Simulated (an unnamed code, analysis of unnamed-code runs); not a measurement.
# V_Ga (0) in a 80-atom cell of Ga2O3 (R-3c), part 2 of 2

One charge state (0) of a vacancy in Ga2O3 (R-3c), run in a cell of 80 host atoms with 1 Ga taken out.

unnamed code; plane-wave PAW DFT, PBE; relaxation and single points of a defect supercell.

So far: The structure; Relaxation, PBE.

## Step 3: Single point on the relaxed structure

Level of this step: plane-wave PAW DFT, PBE; single point of a neutral defect supercell on the structure relaxed with PBE; PAW set soft_1 (unnamed code).

This run also reports how far each state near the gap is spread, and the spin density at the nuclei.

q0_M3.point/input.yaml reads:

```yaml
crystal:
  checkpoint: "../q0_M3.relax_smeared.run"
  host: checkpoint
basis:
  ecutwfc: 420
  xc_grid: 2
hamiltonian:
  xc: pbe
  pseudopotentials: { kind: paw, paw: { folder: soft_1 } }
kpoints:
  mp_grid: { grid: [1, 1, 1] }
magnetization:
  spin_polarized: true
  initial_magnetization: 3
  spin_locking: { lock_magnetization: hard }
scf:
  occupations: { method: fermi_dirac, width: 0.01 }
  max_iter: 80
output:
  forces: true
  eigenvalues: true
  charged_corrections:
    epsilon: [4.48, 4.48, 4.34]
    static_epsilon: [13.08, 13.08, 18.82]
    defect_position: [0.572079, 0.572079, 0.572079]
  eigenstates: { localisation: true }
  populations: true
  efg: {}
  band_densities: [{ bands: [v1, v1] }, { bands: [c1, c1] }]
  write_density: true
  write_potential: true
  volumetric_format: npy
checkpoint:
  read: "../q0_M3.relax_smeared.run"
  write: "../q0_M3.point.run"
  compress: false
  write_wavefunctions: false
  write_every: 100000
```

Run with:

```sh
> dft run input.yaml --threads 4 --pin off --max-ram 11304MiB --backend cpu --events-out ev --progress --plain --runs-dir out
```

Numbers of over 12 decimals in the logs are rounded to 6 here.

The program printed:

```text
[...]
crystal.checkpoint: the structure is that of <dir>, a `relax` run, at its step 8: its result, under pbe at a charge of 0 e; 79 atoms read, 0 with a starting moment; crystal.structure_sha256 for this input is
[...]
Crystal: 79 atoms, lattice volume = 804.916 Å³
Basis set: ecut = 420 eV, 15679 PW (Γ), exchange–correlation on 150×150×150 points (8 copies of the dense FFT grid, shifted against one another)
Bands: 426, of which v1, the nominal top of the filled ones, is band 346 counted from 1 (345 counted from 0)
Symmetry: 1 space group operations
[...]
k-points: 1
[...]
Stability of the state it starts from, as read at its close in the collinear treatment: not read negative (Ritz values of 1 − χ₀K, real part plus size of imaginary part, from 0.98 to 1.3, by its mixing steps under no symmetry); [...]
Starting moments: Σ|m| = 3 μB on 79 of 79 sites; this step starts from the density that it was given
[...]
SCF iter   1: F=—  HF=-144526.196008 eV  |F-HF|=—  |Δ(HF+E_count)|=         —  Δρ=1.45e-6 (↑7.17e-7 ↓1.45e-6)  dr2=2.82e-8  dr2_m=3.81e-9  M=3.000 μB ∫|m|=3.320 μB  β_m=0.30  ethr=1.30e-11  ⟨swp⟩=3.0  Hψ=2096  notcnv=0
[...]
SCF iter   4: F=-144526.196008 eV  HF=-144526.196008 eV  |F-HF|=1.75e-10  |Δ(HF+E_count)|=   4.31e-9  Δρ=3.96e-7 (↑2.68e-7 ↓3.96e-7)  dr2=2.79e-9  dr2_m=2.45e-10  M=3.000 μB ∫|m|=3.320 μB  ethr=4.08e-12  ⟨swp⟩=7.0  Hψ=4313  notcnv=0
SCF 1 converged in 4 iterations: F = -144526.196008 eV  dr2 = 2.79e-9
[...]
SCF converged after 4 iterations
[...]
Magnetization: 3.0000 μB (347.0000 up, 344.0000 down)
Absolute magnetization: 3.3156 μB (∫|ρ↑−ρ↓|, with the PAW one-centre terms)
[...]
Per-site moments (μB) at R_I (Å): [(-0.00014466, 0.804459), (-0.000141761, 0.803940), (-8.12545319568582e-5, 0.800144), [... 76 left out ...]
Free energy (F): -144526.196008 eV
[...]
Internal energy: -144526.193417 eV  (E = F + TS)
E sigma→0 (E₀):  -144526.194713 eV
Entropy (-TS):   -0.002591 eV (-0.033 meV/atom)
Fermi energy:    8.353487 (↑ 9.423930, ↓ 8.353487) eV
[...]
--- Forces (eV/Å), atoms counted from 1 ---
  atom   1  Ga     0.00093215    -0.00001282     0.00046480
  atom   2  Ga    -0.00128648    -0.00144346    -0.00265984
  [... 8 atoms left out ...]
  atom  11  Ga     0.00212366     0.00306360    -0.00069569
  [... 9 atoms left out ...]
  atom  21  Ga     0.00078081    -0.00234852    -0.00318170
  [... 13 atoms left out ...]
  atom  35  O      0.00403704    -0.00030072     0.00133438
  [... 3 atoms left out ...]
  atom  39  O     -0.00245717     0.00203617     0.00094690
  [... 1 atom left out ...]
  atom  41  Ga    -0.00037462    -0.00065686    -0.00166193
  [... 15 atoms left out ...]
  atom  57  O     -0.00035926     0.00270606     0.00033990
  [... 2 atoms left out ...]
  atom  60  O      0.00108933    -0.00137213     0.00071313
  [... 5 atoms left out ...]
  atom  66  O     -0.00376502    -0.00141723     0.00019479
  [... 1 atom left out ...]
  atom  68  O      0.00060087     0.00690767     0.00370848
  [... 4 atoms left out ...]
  atom  73  Ga    -0.00065059    -0.00392787    -0.00911438
  [... 6 atoms left out ...]
  max |Σ_I F_I| component: 5.55e-6 eV/Å
--- PAW observables at the nuclei: V_zz in 10²¹ V/m², potentials from the cell's mean, atoms counted from 1 ---
  [... 20 lines on atoms farther from the defect left out ...]
  atom  11  Ga V_zz =    +2.279060   η = 0.9034   by run symmetry: allowed
            electrostatic potential = -4133.699601 V   contact ρ = 191495.475032 e/Å³   contact ρ_s (e/Å³): all electrons -0.440124, valence -0.435131
  [... 18 lines on atoms farther from the defect left out ...]
  atom  21  Ga V_zz =    +2.289544   η = 0.9071   by run symmetry: allowed
[...]
atom  35  O  V_zz =    +7.084073   η = 0.8953   by run symmetry: allowed
[...]
atom  39  O  V_zz =    +4.198373   η = 0.9617   by run symmetry: allowed
[...]
atom  41  Ga V_zz =    +2.281180   η = 0.9066   by run symmetry: allowed
[...]
atom  57  O  V_zz =    +7.071112   η = 0.8965   by run symmetry: allowed
[...]
atom  60  O  V_zz =    +4.212053   η = 0.9668   by run symmetry: allowed
[...]
atom  66  O  V_zz =    +7.093182   η = 0.8942   by run symmetry: allowed
[...]
atom  68  O  V_zz =    +4.221235   η = 0.9779   by run symmetry: allowed
[...]
atom  73  Ga V_zz =    +1.238838   η = 0.0153   by run symmetry: allowed
[...]
--- Band table (eV) ---
[...]
--- Löwdin populations: 79 sites ---
  site symbol       q [e]    m [muB]
     0     Ga     11.9474    -0.0016
     1     Ga     11.9528    -0.0014
  [... 8 atoms left out ...]
    10     Ga     11.9367    -0.0147
  [... 9 atoms left out ...]
    20     Ga     11.9367    -0.0147
  [... 13 atoms left out ...]
    34      O      6.5040     0.4839
  [... 3 atoms left out ...]
    38      O      6.6045     0.2028
  [... 1 atom left out ...]
    40     Ga     11.9367    -0.0147
  [... 15 atoms left out ...]
    56      O      6.5042     0.4834
  [... 2 atoms left out ...]
    59      O      6.6049     0.2017
  [... 5 atoms left out ...]
    65      O      6.5039     0.4841
  [... 1 atom left out ...]
    67      O      6.6053     0.2006
  [... 4 atoms left out ...]
    72     Ga     11.9452    -0.0131
  [... 6 atoms left out ...]
  spilling = 0.002392 (of n_electrons = 691.000000)
--- Band densities, each state counted as filled ---
  window                                       electrons  max residual (eV)  cut levels
  bands: [v1, v1]                    1.000000 + 1.000000             2.5e-5           2
  bands: [c1, c1]                    1.000000 + 1.000000             2.5e-5           2
```

The job ended after 38 s (4 threads of Arm Neoverse V1, shared host; peak memory 2 GiB).

From eigenstates.tsv, first k-point; energies on the run's zero. The participation number counts the atoms that a state is spread over, of 79; bands count from 0.

```tsv
spin	band	energy (eV)	occupation	participation	largest share on	share
down	338	8.075	1.00	35.8	O78	0.06
down	339	8.119	1.00	28.3	O19	0.08
down	340	8.119	1.00	28.3	O75	0.09
down	341	8.137	1.00	27.5	O35	0.08
down	342	8.310	0.99	8.4	O39	0.24
down	343	8.310	0.99	8.4	O60	0.30
down	344	8.390	0.03	14.3	O39	0.13
down	345	8.585	0.00	5.9	O57	0.33
down	346	8.585	0.00	5.9	O35	0.34
down	347	10.794	0.00	75.8	Ga3	0.02
down	348	13.776	0.00	66.1	Ga2	0.03
up	341	8.027	1.00	33.2	O70	0.07
up	342	8.058	1.00	28.2	O39	0.09
up	343	8.058	1.00	28.8	O17	0.08
up	344	8.066	1.00	28.7	O76	0.08
up	345	8.084	1.00	28.2	O39	0.09
up	346	8.084	1.00	27.4	O68	0.09
up	347	10.755	0.00	75.6	Ga3	0.02
up	348	13.740	0.00	66.6	Ga2	0.03
up	349	13.800	0.00	62.6	Ga23	0.03
up	350	14.237	0.00	49.4	Ga53	0.05
up	351	14.237	0.00	49.4	Ga13	0.05
```

Under PBE at the zone centre alone, the highest filled state is spin down, spread over 8 of 79 atoms, and the lowest empty one, 0.08 eV above it, is spin down, spread over 14 of 79 atoms.

Valence electrons by atom (Löwdin), nearest atoms first, with the excess over far atoms of the same element, which can also hold differences between inequivalent host sites (the log counts sites from 0):

```tsv
atom	distance from the centre (Å)	electrons	excess
O35	2.13	6.504	-0.155
O66	2.14	6.504	-0.155
O57	2.14	6.504	-0.155
O68	2.23	6.605	-0.054
O39	2.24	6.604	-0.055
O60	2.24	6.605	-0.054
Ga73	2.70	11.945	-0.009
Ga21	2.89	11.937	-0.017
```

The largest moments in the atoms' spheres: O66 0.40, O35 0.40, O57 0.40, O39 0.17, O60 0.16, O68 0.16 μB.

Isotropic hyperfine couplings from the contact spin densities (Fermi contact term with core polarisation, no dipolar part), the largest:

```tsv
atom	isotope	distance from the centre (Å)	contact spin density (e/Å³)	A (MHz)
Ga4	69Ga	6.08	-0.984	-52.3
Ga22	69Ga	3.71	-0.506	-26.9
Ga42	69Ga	3.72	-0.506	-26.9
Ga12	69Ga	3.71	-0.505	-26.9
Ga73	69Ga	2.70	-0.453	-24.1
Ga11	69Ga	2.90	-0.440	-23.4
Ga41	69Ga	2.90	-0.440	-23.4
Ga21	69Ga	2.89	-0.439	-23.3
Ga34	69Ga	3.36	-0.390	-20.7
Ga64	69Ga	3.37	-0.390	-20.7
```

Spin density in the ac plane at fractional y = 0.572, through the centre, with atoms of Ga and O within 0.45 Å of it.

Values in e/Å³, 13 rows by 16 columns, each cell a mean:
```
0.00 0.00 0.00 0.00 0.00 0.00 0.00 0.00 0.00 0.00 0.00 0.00 0.00 0.00 0.00 0.00
0.00 0.00 0.00 0.00 0.00 0.00 0.00 0.02 0.02 0.00 0.01 0.02 0.01 0.00 0.00 0.00
0.00 0.00 0.00 0.00 0.00 0.00 0.00 0.02 0.02 0.00 0.00 0.01 0.00 0.00 0.00 0.00
0.00 0.00 0.00 0.00 0.00 0.00 0.00 0.01 0.01 0.00 0.00 0.00 0.00 0.00 0.00 0.00
0.00 0.00 0.00 0.00 0.00 0.00 0.00 0.00 0.00 0.00 0.00 0.00 0.00 0.00 0.00 0.00
0.00 0.00 0.00 0.00 0.00 0.00 0.00 0.00 0.00 0.00 0.00 0.00 0.00 0.00 0.00 0.00
0.00 0.00 0.00 0.00 0.00 0.00 0.00 0.00 0.00 0.00 0.01 0.00 0.00 0.00 0.00 0.00
0.00 0.00 0.00 0.00 0.00 0.00 0.00 0.00 0.00 0.01 0.08 0.08 0.00 0.00 0.00 0.00
0.00 0.00 0.00 0.00 0.00 0.00 0.00 0.00 0.00 0.00 0.03 0.11 0.03 0.00 0.00 0.00
0.00 0.00 0.00 0.00 0.00 0.00 0.00 0.00 0.00 0.00 0.00 0.00 0.04 0.02 0.00 0.00
0.00 0.00 0.00 0.00 0.00 0.00 0.00 0.00 0.00 0.00 0.00 0.00 0.00 0.00 0.00 0.00
0.00 0.00 0.00 0.00 0.00 0.00 0.00 0.00 0.00 0.00 0.00 0.00 0.00 0.00 0.00 0.00
0.00 0.00 0.00 0.00 0.00 0.00 0.00 0.00 0.00 0.00 0.00 0.00 0.00 0.00 0.00 0.00
```
Columns run along a (10.8 Å), rows up along c (10.8 Å). Atoms in or near the plane, at fractional coordinates: Ga at (0.07, 0.07), O at (0.22, 0.38), O at (0.48, 0.28), Ga at (0.07, 0.57), O at (0.22, 0.88), Ga at (0.57, 0.07), O at (0.74, 0.36), O at (0.98, 0.28), O at (0.72, 0.87), O at (0.97, 0.78).

Valence density in the ac plane at fractional y = 0.572, through the centre, with atoms of Ga and O within 0.45 Å of it. It is the smooth field of the valence electrons, not physical close to the nuclei.

Ten steps, logarithmic in the rise over the least value, from '0' (0 e/Å³) to '9' (28 e/Å³), each cell a mean:
```
001222100000000001222100000000
000133210001100000133210000000
000135531001222100135531001121
310024553101234310124553101234
531012343100134431112343100135
442111222100013332111221100023
222111111000000111111211000001
111111111000000000001221000001
354111221100000000001221100001
599621222100000000000122100011
279841122100000000000011100001
125531111100000000000000000000
001221100000000000000000000000
000133210000000000011110000000
100135531001121100013431001121
310024553101234310013553101234
531012343100135531012444200135
442111222100023442111222100023
222111111000001222111111100001
121111111000001111111111000001
354211221100001354211221000001
489621222100001489621222100001
279841112100001279841111100001
024531111100000025641111100000
```
Columns run along a (10.8 Å), rows up along c (10.8 Å). Atoms in or near the plane, at fractional coordinates: Ga at (0.07, 0.07), O at (0.22, 0.38), O at (0.48, 0.28), Ga at (0.07, 0.57), O at (0.22, 0.88), Ga at (0.57, 0.07), O at (0.74, 0.36), O at (0.98, 0.28), O at (0.72, 0.87), O at (0.97, 0.78).

Electrostatic potential energy in the ac plane at fractional y = 0.572, through the centre, with atoms of Ga and O within 0.45 Å of it. With pseudopotentials it is smooth inside the atoms' cores, unlike the true potential.

Ten even steps from '0' (-20 eV) to '9' (21 eV), each cell a mean:
```
776555677777888776545677777888
887754577777778887754677777778
888750047766667888750047776777
678772005776631578771005777642
047766325777740057766325787730
137764557788875357655567788773
667765446788888877754456788777
556776545678888888875445777765
786567666778888888887656777764
899856767778888888888777778775
599975777788888888888877788876
657864677788888888888887788887
775545677777888888888887777888
887764677777788888887787777778
888750047776777888874257776777
578772005777632578773004777632
047766325777740047776302777730
026765556788773126765556788773
667764445777777667765446777777
556776545677775556776555677765
786567666677764686567666777764
799856777778775799856777778775
589975777788876599975777788876
657874677788887657874677788887
```
Columns run along a (10.8 Å; values clipped at the 3rd and 97th percentile), rows up along c (10.8 Å). Atoms in or near the plane, at fractional coordinates: Ga at (0.07, 0.07), O at (0.22, 0.38), O at (0.48, 0.28), Ga at (0.07, 0.57), O at (0.22, 0.88), Ga at (0.57, 0.07), O at (0.74, 0.36), O at (0.98, 0.28), O at (0.72, 0.87), O at (0.97, 0.78).

From the caveats of place-levels on the PBE run of this state at the zone centre alone, each cut to its opening words:

- charge 0 (3 μB): its only k-point is the zone centre, where a defect's energies can be off by tenths of an eV or more
- charge 0 (3 μB): its displacements don't fall off away from the defect: farther atoms stand 0.019 Å off the host's places

## Step 4: Summary of results

```json
{
  "charge": "0",
  "total moment": "3.00 μB, locked in the input",
  "energy gained in the first finished relaxation of this state as set up": "2.32 eV, from the randomly displaced start",
  "largest displacement from the ideal sites": "0.20 Å",
  "atoms nearest to the centre": "O 2.13, O 2.14, O 2.14, O 2.23, O 2.24, O 2.24 Å",
  "highest filled state at the first k-point": "spin down, spread over 8 of 79 atoms",
  "lowest empty state at the first k-point": "0.08 eV above it, spin down, spread over 14 of 79 atoms",
  "largest moment in an atom's sphere": "0.40 μB on O66; 2 others come within a tenth of that",
  "largest contact hyperfine coupling": "-52 MHz (69Ga, Ga4)"
}
```

At charge 0 the cell relaxes by 2.32 eV from its start (a figure that depends in part on that start) in its first finished relaxation; after the last one (PBE) atoms stand up to 0.20 Å from the ideal sites; at the first k-point the highest filled state is spread over 8 of 79 atoms and the lowest empty one lies 0.08 eV above it. place-levels (PBE) holds charge 0 at 3 μB (lowest) and 1 μB (0.08 eV over the lowest), and puts (0/−1) at 0.38 eV above the valence top, with a gap of 2.40 eV. The energy fell by 2.325 eV from the randomly displaced start; against the sites as typed, O66 ends farthest off, by 0.20 Å, once the mean shift is taken out. Limits: sampling at the zone centre alone can move energies of charged and open-shell states by tenths of an eV or more in cells of this size; PBE makes the gap too small and tends to spread out bound carriers.

[Logs are printed without paths, hosts, clocks, repeated set-up lines and the standing remarks that a program may print on its own settings, such as how far it seeks lower states.]

[Hosts, paths, dates, database ids (printed as entryN), source tags and the programs' standing remarks are cut or masked in the printed files.]

[A defect's name tells the site on which it was built; relaxed atoms can leave that site.]

[For some hosts the program warned that the k-mesh of the response run may be too coarse for force constants and the static dielectric constant; such warnings are not shown here.]
